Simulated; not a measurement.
# C (Fd-3m):Nb_C, thermodynamic levels from a 128-atom cell

Wanted: the transition levels of a substitutional impurity in C (Fd-3m), from a cell of 128 host atoms with 1 C taken out and 1 Nb put in.

Main program and level: unnamed code; place-levels on PBEsol runs: charge-transition levels and formation energies with image-charge correction and potential alignment at the atomic sites; PAW set soft_1.

The experiments to compare with:

For C, diamond (bulk crystal), “Enhanced Electron Emission Performance and Air‐Surface Stability in ScO‐Terminated Diamond for Thermionic Energy Converters” (2024, pmc:11600692) quotes earlier work: band gap (experimental band gap used as input) 5.47 eV [Literature experimental gap used as input, no source or temperature given; indirect gap …].

### 1. The structure

The cell holds 128 atoms: 127 C and 1 Nb. Its edges and angles: a = 10.052 Å, b = 10.052 Å, c = 10.052 Å, α = 60.0°, β = 60.0°, γ = 60.0°. It derives from C (space group Fd-3m). Nearest the centre at fractional (0.500, 0.500, 0.500): Nb85 at 0.00 Å, C86 at 1.54 Å, C54 at 1.54 Å, C78 at 1.54 Å, C84 at 1.54 Å, C53 at 2.51 Å, C55 at 2.51 Å, C83 at 2.51 Å.

Known beforehand: the electronic dielectric constant, 5.87, and the static one, 5.87, from a response run on this crystal (DFPT, PBEsol) at that run's own cell.

The cell's shortest repeat is 10.1 Å.

### 2. Charge states

A transition level is the Fermi level at which two charge states cost the same, so each charge needs its own total energy, at its own relaxed structure.

Each atom starts 0.05 Å or so off its site in a random direction: a symmetric start keeps its symmetry, and would miss off-centre moves and Jahn–Teller distortions. Forces are taken at one point at (¼, ¼, ¼). The cell holds 1 electron more than the neutral one, with a uniform background that keeps it neutral on the whole.

The sampling was tested on the host first: at the k-points planned (1x1x1 shifted 0.25 0.25 0.25) its energy lies 0.034 eV an atom from the dense-mesh value, so the final energies take a denser sampling.

One state's input; the others differ in charge, spin, start and seed, and in occupations where the table says so.

The input, qm1.relax_smeared/input.yaml:

```yaml
crystal:
  lattice:
    - [0.0, 7.10752372, 7.10752372]
    - [7.10752372, 0.0, 7.10752372]
    - [7.10752372, 7.10752372, 0.0]
  atoms:
    - { symbol: C, position: [0.0, 0.0, 0.0] }
    - { symbol: C, position: [0.0625, 0.0625, 0.0625] }
[... 50 atom lines left out ...]
    - { symbol: C, position: [0.25, 0.5, 0.5] }
    - { symbol: C, position: [0.3125, 0.5625, 0.5625] }
    - { symbol: C, position: [0.25, 0.5, 0.75] }
    - { symbol: C, position: [0.3125, 0.5625, 0.8125] }
[... 4 atom lines left out ...]
    - { symbol: C, position: [0.25, 0.75, 0.5] }
[... 15 atom lines left out ...]
    - { symbol: C, position: [0.5, 0.25, 0.5] }
    - { symbol: C, position: [0.5625, 0.3125, 0.5625] }
    - { symbol: C, position: [0.5, 0.25, 0.75] }
    - { symbol: C, position: [0.5625, 0.3125, 0.8125] }
[... 2 atom lines left out ...]
    - { symbol: C, position: [0.5, 0.5, 0.25] }
    - { symbol: C, position: [0.5625, 0.5625, 0.3125] }
    - { symbol: Nb, position: [0.5, 0.5, 0.5] }
    - { symbol: C, position: [0.5625, 0.5625, 0.5625] }
    - { symbol: C, position: [0.5, 0.5, 0.75] }
[... 3 atom lines left out ...]
    - { symbol: C, position: [0.5, 0.75, 0.25] }
    - { symbol: C, position: [0.5625, 0.8125, 0.3125] }
    - { symbol: C, position: [0.5, 0.75, 0.5] }
[... 15 atom lines left out ...]
    - { symbol: C, position: [0.75, 0.25, 0.5] }
[... 5 atom lines left out ...]
    - { symbol: C, position: [0.75, 0.5, 0.25] }
[... 1 atom line left out ...]
    - { symbol: C, position: [0.75, 0.5, 0.5] }
[... 10 atom lines left out ...]
    - { symbol: C, position: [0.8125, 0.8125, 0.8125] }
  host:
    repeats: [4, 4, 4]
    atoms:
      - { symbol: C, position: [0.0, 0.0, 0.0] }
      - { symbol: C, position: [0.25, 0.25, 0.25] }
total_charge: -1
basis:
  ecutwfc: 420
  xc_grid: 2
hamiltonian:
  xc: pbesol
  pseudopotentials: { kind: paw, paw: { folder: soft_1 }, xc_functional: pbe }
kpoints:
  mp_grid: { grid: [1, 1, 1], shift: [0.25, 0.25, 0.25] }
scf:
  occupations: { method: fermi_dirac, width: 0.01 }
  max_iter: 60
output:
  forces: true
  charged_corrections:
    epsilon: 5.87
    static_epsilon: 5.87
    defect_position: [0.5, 0.5, 0.5]
relax:
  f_tol: 0.02
  max_steps: 80
  random_displacement: { amplitude: 0.05, seed: 8260 }
checkpoint:
  write: "../qm1.relax_smeared.run"
  compress: false
  write_wavefunctions: true
  write_every: 100000
```

Run with:

```sh
dft run input.yaml --threads 4 --pin off --max-ram 15073MiB --backend cpu --events-out ev --progress --plain --runs-dir out
```

Defect states can disperse in a cell of this size, so the energy is taken again at a 2×2×2 shifted mesh, on the relaxed structure.

The run of this state that the levels use, under PBEsol:

The input, qm1.point/input.yaml:

```yaml
crystal:
  checkpoint: "../qm1.relax_smeared.run"
  host: checkpoint
total_charge: -1
basis:
  ecutwfc: 420
  xc_grid: 2
hamiltonian:
  xc: pbesol
  pseudopotentials: { kind: paw, paw: { folder: soft_1 }, xc_functional: pbe }
kpoints:
  mp_grid: { grid: [2, 2, 2], shift: [0.5, 0.5, 0.5] }
scf:
  occupations: { method: fermi_dirac, width: 0.01 }
  max_iter: 60
output:
  forces: true
  eigenvalues: true
  charged_corrections:
    epsilon: 5.87
    static_epsilon: 5.87
    defect_position: [0.5, 0.5, 0.5]
  eigenstates: { localisation: true }
  populations: true
  band_densities: [{ bands: [v1, v1] }, { bands: [c1, c1] }]
  write_density: true
  write_potential: true
  volumetric_format: npy
  elf: true
checkpoint:
  read: "../qm1.relax_smeared.run"
  write: "../qm1.point.run"
  compress: false
  write_wavefunctions: false
  write_every: 100000
```

Relaxations under PBEsol at one point at (¼, ¼, ¼); times on 4 threads of Intel Xeon 6975P-C (Granite Rapids), shared host:

```tsv
charge	moment (μB)	occupations	outcome	steps	largest displacement against the far atoms (Å)	time
−1	0	fixed	not converged	-	-	38 s
−1	0	fermi-dirac	converged	6	0.35	82 s
−1	2	fixed	converged	8	0.35	2.2 min
0	1	fixed	converged	8	0.37	2.8 min
+1	0	fixed	converged	8	0.52	76 s
+1	2	fixed	converged	23	0.45	8.5 min
```

Single points under PBEsol at a 2×2×2 shifted mesh; times on 4 threads of Intel Xeon 6975P-C (Granite Rapids), shared host:

```tsv
charge	moment (μB)	occupations	outcome	time
−1	0	fermi-dirac	converged	81 s
−1	2	fermi-dirac	converged	2.7 min
0	1	fermi-dirac	converged	2.9 min
+1	0	fermi-dirac	converged	39 s
+1	2	fermi-dirac	converged	2.9 min
```

Distances (Å) from Nb85 to the nearest atoms after relaxation with PBEsol:

```tsv
charge	moment (μB)	1.	2.	3.	4.	5.	6.
−1	0	C 1.88	C 1.88	C 1.88	C 1.89	C 2.56	C 2.56
−1	2	C 1.88	C 1.88	C 1.88	C 1.90	C 2.56	C 2.56
0	1	C 1.87	C 1.87	C 1.88	C 1.91	C 2.49	C 2.51
+1	0	C 1.84	C 1.84	C 1.84	C 2.11	C 2.19	C 2.19
+1	2	C 1.86	C 1.86	C 1.91	C 1.98	C 2.34	C 2.34
```

### 3. Placing the levels, PBEsol

A charged cell interacts with its images and the background, and its potential has another zero than the host's. place-levels removes the first by a point-charge model, screened by the static dielectric constant since the ions have relaxed around the charge, and the second by comparing potentials at atoms far from the defect.

The host is a run of the defect-free crystal in the same cutoffs, grids and k-points, so that basis and sampling errors cancel in part in the differences. The host is run in a cell of 2 atoms on a matching mesh. Its band edges are searched through the zone by a band path, so the gap is smaller than, or equal to, that on the mesh. Chemical potentials are energies per atom of C (diamond) and Nb (bcc), run with the same functional and cutoff. Carbon is taken as diamond, which semilocal functionals can put about 0.1 eV an atom over graphite.

The input, levels.point.yaml:

```yaml
host:
  run: host.point.run
states: [qm1.point.run, qm1_M2.point.run, q0_M1.point.run, qp1.point.run, qp1_M2.point.run]
geometry_from:
  qm1.point.run: qm1.relax_smeared.run
  qm1_M2.point.run: qm1_M2.relax.run
  q0_M1.point.run: q0_M1.relax.run
  qp1.point.run: qp1.relax.run
  qp1_M2.point.run: qp1_M2.relax.run
  host.point.run: host.relax.run
chemical_potentials:
  C:
    energy: -246.668769
    dataset: "<sha256 of the dataset>"
  Nb:
    energy: -4495.485489
    dataset: "<sha256 of the dataset>"
epsilon: 5.87
static_epsilon: 5.87
vertical:
  - { from: qm1.point.run, to: qm1.point_neutral.run }
  - { from: qm1_M2.point.run, to: qm1_M2.point_neutral.run }
  - { from: qp1.point.run, to: qp1.point_neutral.run }
  - { from: qp1_M2.point.run, to: qp1_M2.point_neutral.run }
```

Run with:

```sh
dft place-levels levels.point.yaml -- --threads 4 --pin off --max-ram 15073MiB
```

Numbers of over 12 decimals in the logs are rounded to 6 here.

The log of the run:

```text
[... repeated set-up lines and file paths are left out, and long positions are rounded to six places ...]
(+1/0) 2.052 eV above the valence edge, 1.968 eV under the conduction edge
(0/-1) 3.053 eV above the valence edge, 0.967 eV under the conduction edge
formation energy of charge +1: +11.737 eV with the Fermi level at the valence edge
formation energy of charge 0: +13.789 eV with the Fermi level at the valence edge
formation energy of charge -1: +16.842 eV with the Fermi level at the valence edge
vertical -1 to 0: no energy, since no alignment is typed
  the change from vertical[0].from (qm1.point.run) to vertical[0].to (qm1.point_neutral.run): by its potential at epsilon 5.87 it stands at 0.507 0.506 0.506, with an rms radius of about 2.0 Å (1.1 1.1 1.1 Å across the planes of the cell's vectors); [...]
vertical -1 to 0: no energy, since no alignment is typed
  the change from vertical[1].from (qm1_M2.point.run) to vertical[1].to (qm1_M2.point_neutral.run): by its potential at epsilon 5.87 it stands at 0.509 0.508 0.509, with an rms radius of about 1.6 Å (0.9 0.9 0.9 Å across the planes of the cell's vectors); [...]
vertical +1 to 0: no energy, since no alignment is typed
  the change from vertical[2].from (qp1.point.run) to vertical[2].to (qp1.point_neutral.run): by its potential at epsilon 5.87 it stands at 0.499 0.499 0.499, with an rms radius of about 1.7 Å (1.0 1.0 1.0 Å across the planes of the cell's vectors); [...]
vertical +1 to 0: no energy, since no alignment is typed
  the change from vertical[3].from (qp1_M2.point.run) to vertical[3].to (qp1_M2.point_neutral.run): by its potential at epsilon 5.87 it stands at 0.494 0.564 0.494, with an rms radius of about 2.7 Å (1.6 1.4 1.6 Å across the planes of the cell's vectors); [...]
  edges by pbesol, gap 4.020 eV; the host is sampled to repeats of 20.10 Å
  the defect's cells are sampled to repeats of 20.10 Å, like sampling
  charge +1: -35824.2156 eV with its correction of +0.725 eV, at epsilon 5.87, aligned at sites: +0.3297 eV, mean over 41 atomic sites at or beyond 5.03 Å from the defect at [0.5000, 0.5000, 0.5000], with +0.000001 for the charge's moments and without [...]
  charge 0: +0.000 eV for its dipole among its images, +0.000 omitted
  states[2] (q0_M1.point.run): levels filled in part (TS 0.003 eV): its energy is of no whole electron's
  charge -1: -35792.0432 eV with its correction of -0.007 eV, at epsilon 5.87, aligned at sites: +0.4025 eV, mean over 41 atomic sites at or beyond 5.03 Å from the defect at [0.5000, 0.5000, 0.5000], with +0.000000 for the charge's moments and without [...]
  charge +1: states[4] (qp1_M2.point.run) stands 2.357 eV higher, with a moment of 2.00 μB against 0.00
  charge -1: states[0] (qm1.point.run) stands 0.344 eV higher, with a moment of 0.00 μB against 2.00
  states[0] (qm1.point.run): levels filled in part (TS 0.010 eV): its energy is of no whole electron's
  of states[1] (qm1_M2.point.run): how wide its charge is, is not read beside other atoms or cores, and a band state would take no correction. [...]
  of states[4] (qp1_M2.point.run): it parts from the run at its places by a charge that spreads by about 1.6 Å along one vector (1.4 Å or more is wide), by its potential at epsilon 5.87, taken for that of held ions (one typed too small widens it), where the [...]
  of states[0] (qm1.point.run): how wide its charge is, is not read beside other atoms or cores, and a band state would take no correction. [...]
  vertical[0].from (qm1.point.run): levels filled in part (TS 0.010 eV): its energy is of no whole electron's
  vertical[0].to (qm1.point_neutral.run): levels filled in part (TS 0.005 eV): its energy is of no whole electron's
  vertical[1].to (qm1_M2.point_neutral.run): levels filled in part (TS 0.005 eV): its energy is of no whole electron's
  of vertical[1].to (qm1_M2.point_neutral.run): it set out from the moments of a save, which an earlier run chose (saved_moments_taken)
  vertical[2].to (qp1.point_neutral.run): levels filled in part (TS 0.006 eV): its energy is of no whole electron's
  of vertical[3].from (qp1_M2.point.run): its moments are held at its close (magnetization.spin_locking), by a field of 0.822 eV a Bohr magneton, and its energy and levels are of the state that this holds: a run that lets them go can end lower; [...]
  of vertical[3].to (qp1_M2.point_neutral.run): it set out from the moments of a save, which an earlier run chose (saved_moments_taken)
```

Elapsed: 0.85 s, on 4 threads of Intel Xeon 6975P-C (Granite Rapids), shared host.

Levels between the charges placed, in eV above the valence top:

```tsv
	gap (eV)	(+1/0)	(0/−1)
PBEsol	4.02	2.05	3.05
```

Corrections by state:

```tsv
charge	moment (μB)	image terms and alignment (eV)	band filling (eV)	ε used	over the lowest of its charge, as the program ranks them, band filling apart (eV)
+1	0.0	0.725	-	5.87	0.000
0	1.0	0.000	-	-	0.000
−1	2.0	-0.007	-	5.87	0.000
+1	2.0	0.707	-	5.87	2.357
−1	0.0	-0.017	-	5.87	0.344
```

The charged structures listed were also run neutral, and place-levels reads from each pair, by the potential or the spins, how wide the charge is by which they differ; that can be the carrier of either run.

```tsv
charge	rms radius (Å)	spread where it is widest against the cell (Å)	wide from (Å)	reading
+1	1.7	0.97	1.42	narrow
−1	1.6	0.94	1.42	narrow
```

The neutral runs of these pairs need not share the spin of the lowest neutral state, and very wide values only mean spread over the cell.

From the program's caveats on the states, each cut to its opening words:

- charge −1 (2 μB), −1: how wide its charge is, is not read beside other atoms or cores, and a band state would take no correction
- charge −1 (2 μB): its alignment with the host at atomic sites is doubtful: the mean over the far sites moves by +0.0667 eV from their farther parts to their nearer, more than [...]
- charge +1 (2 μB): it parts from the run at its places by a charge that spreads by about 1.6 Å along one vector (1.4 Å or more is wide), by its potential at epsilon 5.87, taken [...]
- charge +1 (2 μB): its moments are held at its close (magnetization.spin_locking), by a field of 0.822 eV a Bohr magneton, and its energy and levels are of the state that this [...]
- charge −1: its alignment with the host at atomic sites is doubtful: the mean over the far sites moves by +0.0634 eV from their farther parts to their nearer, more than [...]

Chemical potentials of the elements' reference phases, run alike. Formation energy by charge state (elemental references; gap 4.02 eV):

```tsv
charge	at valence top (eV)	at conduction bottom (eV)	correction included (eV)
+1	11.74	15.76	0.73
0	13.79	13.79	0.00
−1	16.84	12.82	-0.01
```

Fermi level (eV), lowest formation energy (eV) and a bar from the least value:
```
     0.00      11.74 
     0.37      12.10 #####
     0.73      12.47 ###########
     1.10      12.83 ################
     1.46      13.20 #####################
     1.83      13.56 ###########################
     2.19      13.79 ##############################
     2.56      13.79 ##############################
     2.92      13.79 ##############################
     3.29      13.55 ###########################
     3.65      13.19 #####################
     4.02      12.82 ################
```

### 4. Outcome

```
gap of the host                                                             : 4.02 eV (PBEsol)
level (plus 1/0)                                                            : 2.05 eV above the valence top
level (0/minus 1)                                                           : 3.05 eV above the valence top
lowest of the charges placed, just above the valence top (0.02 eV)          : +1
lowest of the charges placed, just below the conduction bottom (0.02 eV)    : −1
lowest formation energy at mid-gap of the charges run, elemental references : 13.75 eV
standing of these levels                                                    : doubtful, see below
```

Of the charges placed (−1, 0 and +1), the lowest changes at 2.05 eV (+1/0) and 3.05 eV (0/−1) above the valence top, in a gap of 4.02 eV. A neutral run at a charged structure lies 0.05 eV below the neutral state placed. Unless it holds a band carrier, charge 0 isn't at its lowest here, and with that energy the steps would read (+1/0) 2.01 eV and (0/−1) 3.10 eV, which can change which charges are lowest. Charges above +1 and below −1 were not placed, so these runs say nothing of levels that involve them. States placed: +1 at 0 μB and 2 μB; 0 at 1 μB; −1 at 2 μB and 0 μB. Other spin states or structures, where not listed, weren't placed. Nb is taken at its element; compounds, which aren't counted here, bound the chemical potentials and would shift these formation energies. The program doubts the alignment of potentials for at least one state, a sign that the cell is small. Limits: PBEsol makes the gap too small and tends to spread out bound carriers; force components of up to 0.52 eV/Å remain in a run at the final settings.

Computed beside measured:

| quantity | measured | PBEsol |
| --- | --- | --- |
| band gap (least gap of the host) (eV) | 5.47 | 4.02 (-1.45 eV) |

Measured values from pmc:11600692 (2024).

**Verdict.** The band gap is off by -1.45 eV: a clear miss. Local and semilocal functionals usually give gaps below the measured ones. Zero-point and thermal motion shift the measured gap.

[Logs are printed without paths, hosts, clocks, repeated set-up lines and the standing remarks that a program may print on its own settings, such as how far it seeks lower states.]

[Hosts, paths, dates, database ids (printed as entryN), source tags and the programs' standing remarks are cut or masked in the printed files.]

[Where a table of states has a column of steps, it counts the stored structures, which are thinned; the runs took as many ionic steps or more.]

[A defect's name tells the site on which it was built; relaxed atoms can leave that site.]

[For some hosts the program warned that the k-mesh of the response run may be too coarse for force constants and the static dielectric constant; such warnings are not shown here.]
